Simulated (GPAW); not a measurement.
# How GeSe2 absorbs and reflects light

Aim: the dielectric function of GeSe2, and the optical constants that follow from it.

Method: DFT, PBE, plane-wave PAW (GPAW data sets), scalar-relativistic, RPA, optical limit, in GPAW 26.7.0.

Most raw output is cut from this account.

## Step 1: The starting structure

Symmetry: I-4, No. 82, tetragonal system. The conventional cell has a = 5.507 Å, b = 5.507 Å, c = 9.937 Å, α = 90.00°, β = 90.00°, γ = 90.00°. Se has 2 Ge at 2.35 to 2.38 Å nearest. Nearest to Ge lie 4 Se at 2.38 Å. Nearest to Ge lie 4 Se at 2.35 Å. Farther neighbours and most contacts between anions are not listed.

As a file:

```
Se Ge
1.0
    -2.75365    2.75365    4.96870
     2.75365   -2.75365    4.96870
     2.75365    2.75365   -4.96870
Se Ge
4 2
Cartesian
  1.3218 1.4660 3.6947
  1.2876 4.0754 1.2740
  1.4319 1.2876 -1.2740
  1.4660 -1.3218 6.2427
  2.7536 0.0000 2.4844
  0.0000 0.0000 4.9687
```

## Step 2: Ground state

The self-consistent density comes first; it also tells whether there is a gap, which decides the occupations and the need for a Drude term.

This step: DFT, PBE, plane-wave PAW (GPAW data sets), scalar-relativistic, ground state (GPAW 26.7.0).

gs.py reads:

```python
from ase import Atoms
from ase.dft.bandgap import bandgap
from gpaw import GPAW, PW, FermiDirac

atoms = Atoms(['Se', 'Se', 'Se', 'Se', 'Ge', 'Ge'],
              cell=[[-2.75365000, 2.75365000, 4.96870000],
                    [2.75365000, -2.75365000, 4.96870000],
                    [2.75365000, 2.75365000, -4.96870000]],
              scaled_positions=[[0.63800000, 0.61180000, 0.50620000],
                                [0.86820000, 0.36200000, 0.97380000],
                                [0.10560000, 0.13180000, 0.49380000],
                                [0.38820000, 0.89440000, 0.02620000],
                                [0.25000000, 0.75000000, 0.50000000],
                                [0.50000000, 0.50000000, 0.00000000]],
              pbc=[True, True, True])
atoms.calc = GPAW(mode=PW(500), xc='PBE', kpts={'size': (6, 6, 6), 'gamma': True},
                  occupations=FermiDirac(0.05), maxiter=150, txt='gs.txt')
print('energy (eV)', atoms.get_potential_energy())
print('Fermi level (eV)', atoms.calc.get_fermi_level())
print('valence electrons', atoms.calc.get_number_of_electrons())
print('gap (eV)', bandgap(atoms.calc, output=None)[0])
print('direct gap (eV)', bandgap(atoms.calc, direct=True, output=None)[0])
atoms.calc.write('gs.gpw')
```

Command:

```
OMP_NUM_THREADS=1 python gs.py
```

Run time: 73 s. Hardware: 1 thread of Arm Neoverse V2, shared host; peak memory 0.27 GiB.

Numbers from this step:

```
energy                 : -24.28 eV
Fermi energy           : 5.226 eV
gap on the k-mesh      : 1.079 eV
direct gap on the mesh : 1.447 eV
electrons              : 32
```

There is a gap, 1.08 eV on this mesh (points off the mesh can give less), so no carriers' term is needed.

## Step 3: Bands for the response

At the fixed density, many empty bands are solved on the mesh of the response, since the spectrum sums over them.

This step: DFT, PBE, plane-wave PAW (GPAW data sets), scalar-relativistic, bands at fixed density (GPAW 26.7.0).

nscf.py reads:

```python
from ase.dft.bandgap import bandgap
from gpaw import GPAW, FermiDirac

calc = GPAW('gs.gpw').fixed_density(kpts={'size': (8, 8, 8), 'gamma': True}, nbands=71, convergence={'bands': 65},
                                    occupations=FermiDirac(0.001), txt='nscf.txt')
print('gap (eV)', bandgap(calc, output=None)[0])
print('direct gap (eV)', bandgap(calc, direct=True, output=None)[0])
print('top band over the Fermi level (eV)', min(calc.get_eigenvalues(kpt=k)[64] for k in range(len(calc.get_ibz_k_points()))) - calc.get_fermi_level())
calc.write('full.gpw', mode='all')
```

Command:

```
OMP_NUM_THREADS=1 python nscf.py
```

It took 16 min on 1 thread; peak memory 0.62 GiB.

## Step 4: Dielectric function, RPA

Transitions between filled and empty bands, summed over the zone, give the optical response, so mesh, band count and broadening shape it.

The induced potential is part of this response.

This step: DFT, PBE, plane-wave PAW (GPAW data sets), scalar-relativistic, RPA, optical limit (GPAW 26.7.0).

df.py reads:

```python
from gpaw.response.df import DielectricFunction

df = DielectricFunction('full.gpw', frequencies={'type': 'nonlinear', 'domega0': 0.03, 'omega2': 8},
                        ecut=50,
                        eta=0.15,
                        nbands=65,
                        txt='df.txt')
for direction in ['x', 'z']:
    df.get_dielectric_function(xc='RPA', direction=direction, filename=f'df_{direction}.csv')
```

Command:

```
OMP_NUM_THREADS=1 python df.py
```

Elapsed: 1.8 min, on 1 thread; peak memory 0.62 GiB.

Read-outs, printed or worked out from the files:

- electronic dielectric constant ε∞, mean over x, y and z (by symmetry where fewer were run): 8.460
- main peak of Im epsilon, first axis: 4.881 eV

Some rows of df_x.csv (energy; Re and Im without local fields; Re and Im with them):

```text
0.000000, 10.030042, 0.000000, 8.145884, 0.000000
0.460735, 10.186531, 0.106662, 8.268570, 0.083714
0.943989, 10.761824, 0.275778, 8.721057, 0.217549
1.451455, 12.259994, 0.813501, 9.907806, 0.648572
1.984998, 14.161605, 4.790316, 11.466833, 3.825231
2.546682, 10.230243, 8.239620, 8.200191, 6.964334
3.138794, 8.561133, 6.647262, 6.099088, 5.373693
3.763875, 9.586215, 7.318105, 6.499679, 4.810004
4.424758, 8.122292, 12.285193, 6.637351, 7.574033
5.124608, 1.364637, 12.466161, 2.666137, 8.138353
5.866977, -0.763658, 9.174481, 1.293274, 6.921866
6.655862, -1.944406, 6.918834, 0.184302, 5.692399
7.495775, -1.581799, 5.110289, -0.027072, 4.727577
8.391833, -1.412997, 4.736741, -0.084751, 4.237295
9.349861, -2.391557, 3.369532, -1.024734, 3.765588
10.376517, -1.789072, 2.136407, -1.181407, 2.464628
11.479449, -1.514474, 1.537658, -1.117591, 1.862999
12.667487, -1.036239, 1.068454, -0.728717, 1.323759
13.950874, -0.620517, 0.778841, -0.482746, 0.942906
```

Values under the direct gap are tails of Lorentzian lines. The Im ε by photon energy; read off at these points:

```tsv
photon energy (eV)	E ∥ x	E ∥ z
0.00	0	0
0.50	0.0920	0.134
1.00	0.241	0.385
1.50	0.756	1.65
2.00	3.96	6.90
2.50	6.86	7.58
3.00	5.68	6.26
3.50	4.94	7.18
4.00	5.66	7.29
4.50	8.06	9.95
4.89	8.64	9.24
5.00	8.45	8.82
5.50	7.58	6.31
6.00	6.68	5.10
6.50	5.96	5.08
7.00	5.11	4.57
7.50	4.72	3.77
8.00	4.39	3.09
8.50	4.31	3.12
9.00	3.99	3.39
9.50	3.53	3.36
10.00	3.01	2.89
10.50	2.42	2.33
11.00	2.20	1.89
11.50	1.84	1.67
12.00	1.53	1.42
12.50	1.35	1.39
13.00	1.24	1.34
13.50	1.02	1.12
14.00	0.930	0.958
14.50	0.797	0.891
```

The Re ε by photon energy:

```tsv
photon energy (eV)	E ∥ x	E ∥ z
0.0	8.15	9.09
0.5	8.29	9.30
1.0	8.80	10.1
1.5	10.1	11.8
2.0	11.4	11.5
2.5	8.63	7.49
3.0	6.02	6.75
3.5	5.84	6.24
4.0	7.07	6.01
4.5	6.27	4.03
5.0	3.22	0.728
5.5	1.92	-0.580
6.0	1.05	0.499
6.5	0.261	0.183
7.0	-0.0206	-0.495
7.5	-0.0292	-0.785
8.0	-0.00562	-0.182
8.5	-0.115	0.152
9.0	-0.769	-0.103
9.5	-1.05	-0.391
10.0	-1.36	-0.946
10.5	-1.06	-1.04
11.0	-1.15	-0.877
11.5	-1.11	-0.728
12.0	-0.919	-0.592
12.5	-0.780	-0.335
13.0	-0.708	-0.401
13.5	-0.605	-0.435
14.0	-0.480	-0.326
14.5	-0.365	-0.160
```

Values under the direct gap are tails of Lorentzian lines. The loss function −Im 1/ε at q → 0 by energy loss; read off at these points:

```tsv
energy loss (eV)	E ∥ x	E ∥ z
0.0	0	0
0.5	0.00134	0.00155
1.0	0.00311	0.00380
1.5	0.00738	0.0117
2.0	0.0270	0.0386
2.5	0.0565	0.0668
3.0	0.0829	0.0739
3.5	0.0844	0.0793
4.0	0.0690	0.0816
4.5	0.0773	0.0864
5.0	0.103	0.113
5.5	0.124	0.157
6.0	0.146	0.194
6.5	0.167	0.197
7.0	0.196	0.216
7.5	0.212	0.254
8.0	0.228	0.323
8.5	0.232	0.319
9.0	0.242	0.295
9.5	0.260	0.294
10.0	0.276	0.312
10.5	0.347	0.358
11.0	0.357	0.435
11.5	0.398	0.503
12.0	0.480	0.599
12.5	0.555	0.682
13.0	0.608	0.684
13.5	0.725	0.777
14.0	0.849	0.936
14.5	1.04	1.09
```

Values under the direct gap are tails of Lorentzian lines. The Im ε, E ∥ x by photon energy; read off at these points:

```tsv
photon energy (eV)	without local fields	with local fields
0.00	0	0
0.50	0.117	0.0920
1.00	0.305	0.241
1.50	0.947	0.756
2.00	4.96	3.96
2.50	8.17	6.86
3.00	6.85	5.68
3.50	6.68	4.94
4.00	9.13	5.66
4.50	12.8	8.06
4.75	13.4	8.56
4.89	13.3	8.64
5.00	13.0	8.45
5.50	10.8	7.58
6.00	8.91	6.68
6.50	7.24	5.96
7.00	5.77	5.11
7.50	5.11	4.72
8.00	4.81	4.39
8.50	4.82	4.31
9.00	3.88	3.99
9.50	3.09	3.53
10.00	2.49	3.01
10.50	2.14	2.42
11.00	1.78	2.20
11.50	1.52	1.84
12.00	1.27	1.53
12.50	1.10	1.35
13.00	0.966	1.24
13.50	0.792	1.02
14.00	0.773	0.930
14.50	0.732	0.797
```

The reflectivity at normal incidence has structure finer than the step of the table below, so its rows give means over 0.5 eV, whole bins alone (the curve runs from 0 to 15.0 eV). Peaks (eV: height): E ∥ x 2.13: 31.7, 4.93: 34.0, 10.10: 37.3, 11.48: 37.2; E ∥ z 1.88: 34.7, 5.12: 38.8, 7.44: 32.9, 10.59: 34.3, 13.43: 28.2.

Table of reflectivity at normal incidence by photon energy; means over each step:

```tsv
photon energy (eV)	E ∥ x (%)	E ∥ z (%)
0.5	23.5	25.7
1.0	24.7	27.2
1.5	27.3	30.6
2.0	31.0	33.9
2.5	31.0	31.7
3.0	27.3	29.0
3.5	25.3	30.4
4.0	27.6	31.1
4.5	31.9	36.2
5.0	33.7	38.3
5.5	32.9	36.1
6.0	32.5	30.1
6.5	32.7	30.9
7.0	31.3	31.9
7.5	30.2	31.7
8.0	29.3	26.4
8.5	29.9	23.6
9.0	32.7	25.8
9.5	34.3	28.6
10.0	36.8	32.8
10.5	34.9	34.2
11.0	35.8	32.9
11.5	36.7	30.9
12.0	35.8	29.3
12.5	34.3	25.2
13.0	34.0	26.2
13.5	33.7	27.8
14.0	31.6	26.2
14.5	29.6	22.2
```

At chosen wavelengths:

```tsv
wavelength (nm)	n x	k x	R (%) x	1/α x	n z	k z	R (%) z	1/α z
1064	3.02	0.055	25.2	1.6 µm	3.25	0.088	28.0	959 nm
800	3.21	0.139	27.7	457 nm	3.47	0.267	30.8	239 nm
633	3.43	0.524	31.1	96 nm	3.58	0.932	34.4	54 nm
450	2.85	1.149	29.4	31 nm	2.85	1.145	29.3	31 nm
405	2.66	1.030	26.4	31 nm	2.83	1.097	28.6	29 nm
365	2.61	0.999	25.6	29 nm	2.87	1.257	30.7	23 nm
193	1.80	1.706	33.0	9.0 nm	1.62	1.561	30.3	9.8 nm
```

Below the direct gap, k and the depth come from the tails of the Lorentzian lines, not from transitions.

Rows near the edge hang on the gap, which this functional as a rule makes too small, and phonon-assisted absorption is left out.

## Step 5: Outcome

| Property | Result |
| --- | --- |
| electronic dielectric constant ε∞, mean over x, y and z (by symmetry where fewer were run) (RPA) | 8.46 |
| main peak of Im epsilon, first axis | 4.88 eV |

What this shows: At this level (PBE, RPA) GeSe2 has a mean ε∞ = 8.46 and n = 2.92 at 1550 nm (E ∥ x), and Im ε peaks at 4.9 eV (E ∥ x). On the mesh the gap is 1.08 eV and the least direct gap 1.45 eV, so on this mesh the band edges lie at different points. Local fields change the static value along x from 10.03 to 8.15 (-19 %). Distinct maxima of Im ε, read by a parabola through the highest points, lie at 2.56 eV (7.0) and 4.88 eV (8.6) for E ∥ x. The static values by axis are 8.15 (x), 9.09 (z). Excitons and phonon-assisted transitions are missing; PBE gaps are as a rule too small, which pulls the onset down and ε∞ up. The sum runs over mesh points, so small or evenly spaced maxima can still be ripples of the mesh. Besides steps told in other documents, this task had 1 run with a known fault of program or setting; those not told in a step above aren't shown.

[Machine, clock and banner lines and Python warnings are left out of the logs.]

[Logs are printed without paths, hosts, clocks, repeated set-up lines and the standing remarks that a program may print on its own settings, such as how far it seeks lower states.]

[Hosts, paths, dates, database ids (printed as entryN), source tags and the programs' standing remarks are cut or masked in the printed files.]
